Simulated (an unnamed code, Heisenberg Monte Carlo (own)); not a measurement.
## Two sublattices by hand: the ordering temperature of GaFe3

GaFe3 holds two kinds of magnetic site. Work out the mean-field ordering temperature by hand from the computed couplings, and check the program's value.

Calculated with the unnamed code; PBEsol; plane-wave spin-polarised DFT, collinear, PAW, exchange couplings from one run's states; PAW set soft_1.

In doubt: couplings from runs with rigid moments are approximate, which bears on exchange couplings and what follows from them.

**1. The starting structure**

It takes space group Fm-3m (No. 225, cubic). The conventional cell has a = 5.783 Å, b = 5.783 Å, c = 5.783 Å, α = 90.00°, β = 90.00°, γ = 90.00°. Ga has 8 Fe at 2.50 Å nearest. Fe has 8 Fe at 2.50 Å nearest. Nearest to Fe lie 4 Ga at 2.50 Å and 4 Fe at 2.50 Å. Farther neighbours are not listed.

**2. The couplings**

File input.yaml:

```yaml
crystal:
  lattice:
    - [0.0, 2.891594, 2.891594]
    - [2.891594, 0.0, 2.891594]
    - [2.891594, 2.891594, 0.0]
  atoms:
    - { symbol: Ga, position: [0.0, 0.0, 0.0] }
    - { symbol: Fe, position: [0.5, 0.5, 0.5], spin: 2.4 }
    - { symbol: Fe, position: [0.75, 0.75, 0.75], spin: 2.0 }
    - { symbol: Fe, position: [0.25, 0.25, 0.25], spin: 2.0 }
magnetization:
  spin_polarized: true
kpoints:
  mp_grid: { grid: [12, 12, 12] }
  band_path:
    path:
      - [0.0, 0.0, 0.0]
      - [0.5, 0.0, 0.5]
      - [0.625, 0.25, 0.625]
      - [0.375, 0.375, 0.75]
      - [0.0, 0.0, 0.0]
      - [0.5, 0.5, 0.5]
      - [0.5, 0.25, 0.75]
    npoints: 11
hamiltonian:
  xc: pbesol
  pseudopotentials: { kind: paw, paw: { folder: soft_1 }, xc_functional: pbe }
scf:
  occupations: { method: fermi_dirac, width: 0.1 }
  lower_state_search: "off"
output:
  write_bands: true
  eigenstates:
    nscf_kmesh: { grid: [12, 12, 12] }
    top_band: c62
    exchange_couplings: { magnetic: [{ species: Fe }] }
checkpoint:
  read: ground.run
```

On the command line:

```bash
dft run input.yaml --threads 4 --pin off --max-ram 8192MiB --backend cpu --events-out ev --progress --plain --runs-dir out
```

Numbers of over 12 decimals in the logs are rounded to 6 here.

The program printed:

```text
[...]
k-point 0 ↑: bands = [... 27 lower, 15.6644, 15.9734, 15.9734, 15.9734, 16.1497, 16.1497, 21.3672, 22.1301, ... 6 higher]
  k-point 1 ↑: bands = [... 27 lower, 15.6538, 15.8522, 15.8921, 15.8921, 16.1823, 16.1823, 20.7460, 21.8950, ... 6 higher]
  k-point 2 ↑: bands = [... 27 lower, 15.6046, 15.6046, 15.7488, 15.7488, 16.2065, 16.2065, 19.5592, 21.5427, ... 6 higher]
  k-point 71 ↓: bands = [... 27 lower, 16.6696, 17.3325, 18.0382, 18.0382, 18.0825, 18.1753, 18.6902, 18.6902, ... 6 higher]
[key lines of the parts left out:]
SCF converged after 2 iterations
Magnetization: 6.3134 μB (33.6567 up, 27.3433 down)
Free energy (F): -17090.193281 eV
Fermi energy:    16.871569 eV
```

It took 12 min on 4 threads of Arm Neoverse V1, shared host; peak memory 2.3 GiB; 47 min of CPU time.

This run about the ferromagnetic state, at constrained moments, gave the couplings below, with E = −Σ J_ij e_i·e_j over ordered pairs of unit vectors. The magnetic atoms fall into two kinds: Fe(A) (Fe2) and Fe(B) (Fe3 and Fe4). For one atom of each kind the table lists the shells whose term z × |J| reaches 3 % of the larger total from either end (a cut chosen so that the result stays within 4 % of the full sum); s is +1 for parallel and −1 for opposed moments in this state.

| from | to | distance (Å) | z | s | J (meV) | z s J (meV) |
| --- | --- | --- | --- | --- | --- | --- |
| Fe(A) | Fe(B) | 2.50 | 8 | +1 | 22.3 | 178 |
| Fe(A) | Fe(B) | 4.80 | 24 | +1 | 0.522 | 12.5 |
| Fe(A) | Fe(B) | 6.30 | 24 | +1 | 0.72 | 17.3 |
| Fe(B) | Fe(A) | 2.50 | 4 | +1 | 22.3 | 89.2 |
| Fe(B) | Fe(A) | 4.80 | 12 | +1 | 0.522 | 6.26 |
| Fe(B) | Fe(A) | 6.30 | 12 | +1 | 0.72 | 8.64 |
| Fe(B) | Fe(B) | 2.89 | 6 | +1 | 6.93 | 41.6 |
| Fe(B) | Fe(B) | 4.09 | 12 | +1 | -0.623 | -7.48 |
| Fe(B) | Fe(B) | 5.01 | 4 | +1 | -2.6 | -10.4 |
| Fe(B) | Fe(B) | 5.01 | 4 | +1 | -3.35 | -13.4 |
| Fe(B) | Fe(B) | 5.78 | 6 | +1 | -2.52 | -15.1 |
| Fe(B) | Fe(B) | 7.08 | 24 | +1 | -0.312 | -7.49 |

**3. The molecular fields**

Let m_A and m_B be the thermal means along each atom's own direction. Each pair counts twice, so an atom of kind a feels h_a = 2 Σ_b M_ab m_b, with M_ab the sum of z s J from a to the atoms of kind b. For classical unit spins m_a ≈ h_a/(3 k_BT) near the transition, so order sets in where k_BT = (2/3) λ, with λ the largest eigenvalue of M.

| M (meV) | to Fe(A) | to Fe(B) |
| --- | --- | --- |
| from Fe(A) | 0 | 208.2 |
| from Fe(B) | 104.1 | -12.30 |

λ = (M_AA + M_BB)/2 + √[((M_AA − M_BB)/2)² + M_AB M_BA] = -6.152 + √[(6.152)² + 21675] = 141 meV, so T = 2 × 141.2 / (3 × 0.08617) = 1092 K. The program, with all shells, gives 1074 K.

**4. What came out**

| Quantity | Value |
| --- | --- |
| largest eigenvalue of M | 141 meV |
| mean-field temperature by hand | 1092 K |
| mean-field temperature of the program | 1074 K |

What this shows: The 2 × 2 matrix gives a mean-field temperature of 1092 K, 1.7 % from the program's value. The eigenvector has m_B/m_A = 0.68: just below the transition Fe(A) carries the larger order. With fluctuations the other estimates are 573 K by Tyablikov, 682 K by Monte Carlo (own code), smoothed heat-capacity peak and 755 K by its susceptibility peak.

Caveats: On simple test lattices, Monte Carlo cells of this size put the heat-capacity peak about 5 % under the transition. In sibling runs with other settings (the kind of rotation and strain; 7 of 7 at rigid moments) the mean-field temperature, where this order stays the lowest by its couplings, runs from 921 to 1158 K. This exercise is set only for crystals whose listed pairs give the program's mean-field value within 4 %, so that agreement is no test of the method. Temperatures are for classical spins of fixed length. Moments collapsed or turned in other starts, so a Heisenberg model is a rough guide here. The cell is a computed entry of a database, at its computed volume; whether it is the phase that this substance takes at low temperature was not checked, so the results belong to this structure alone. The program's own search for lower states was off in the run that this rests on.

[Logs and program files are shortened in this print: banners, set-up blocks, solver, clock and traceback lines can be left out without a mark of their own.]

[Logs are printed without paths, hosts, clocks, repeated set-up lines and the standing remarks that a program may print on its own settings, such as how far it seeks lower states.]

[Hosts, paths, dates, database ids (printed as entryN), source tags and the programs' standing remarks are cut or masked in the printed files.]

[Where a cell is said to come from a database of computed structures, the database is the Materials Project.]
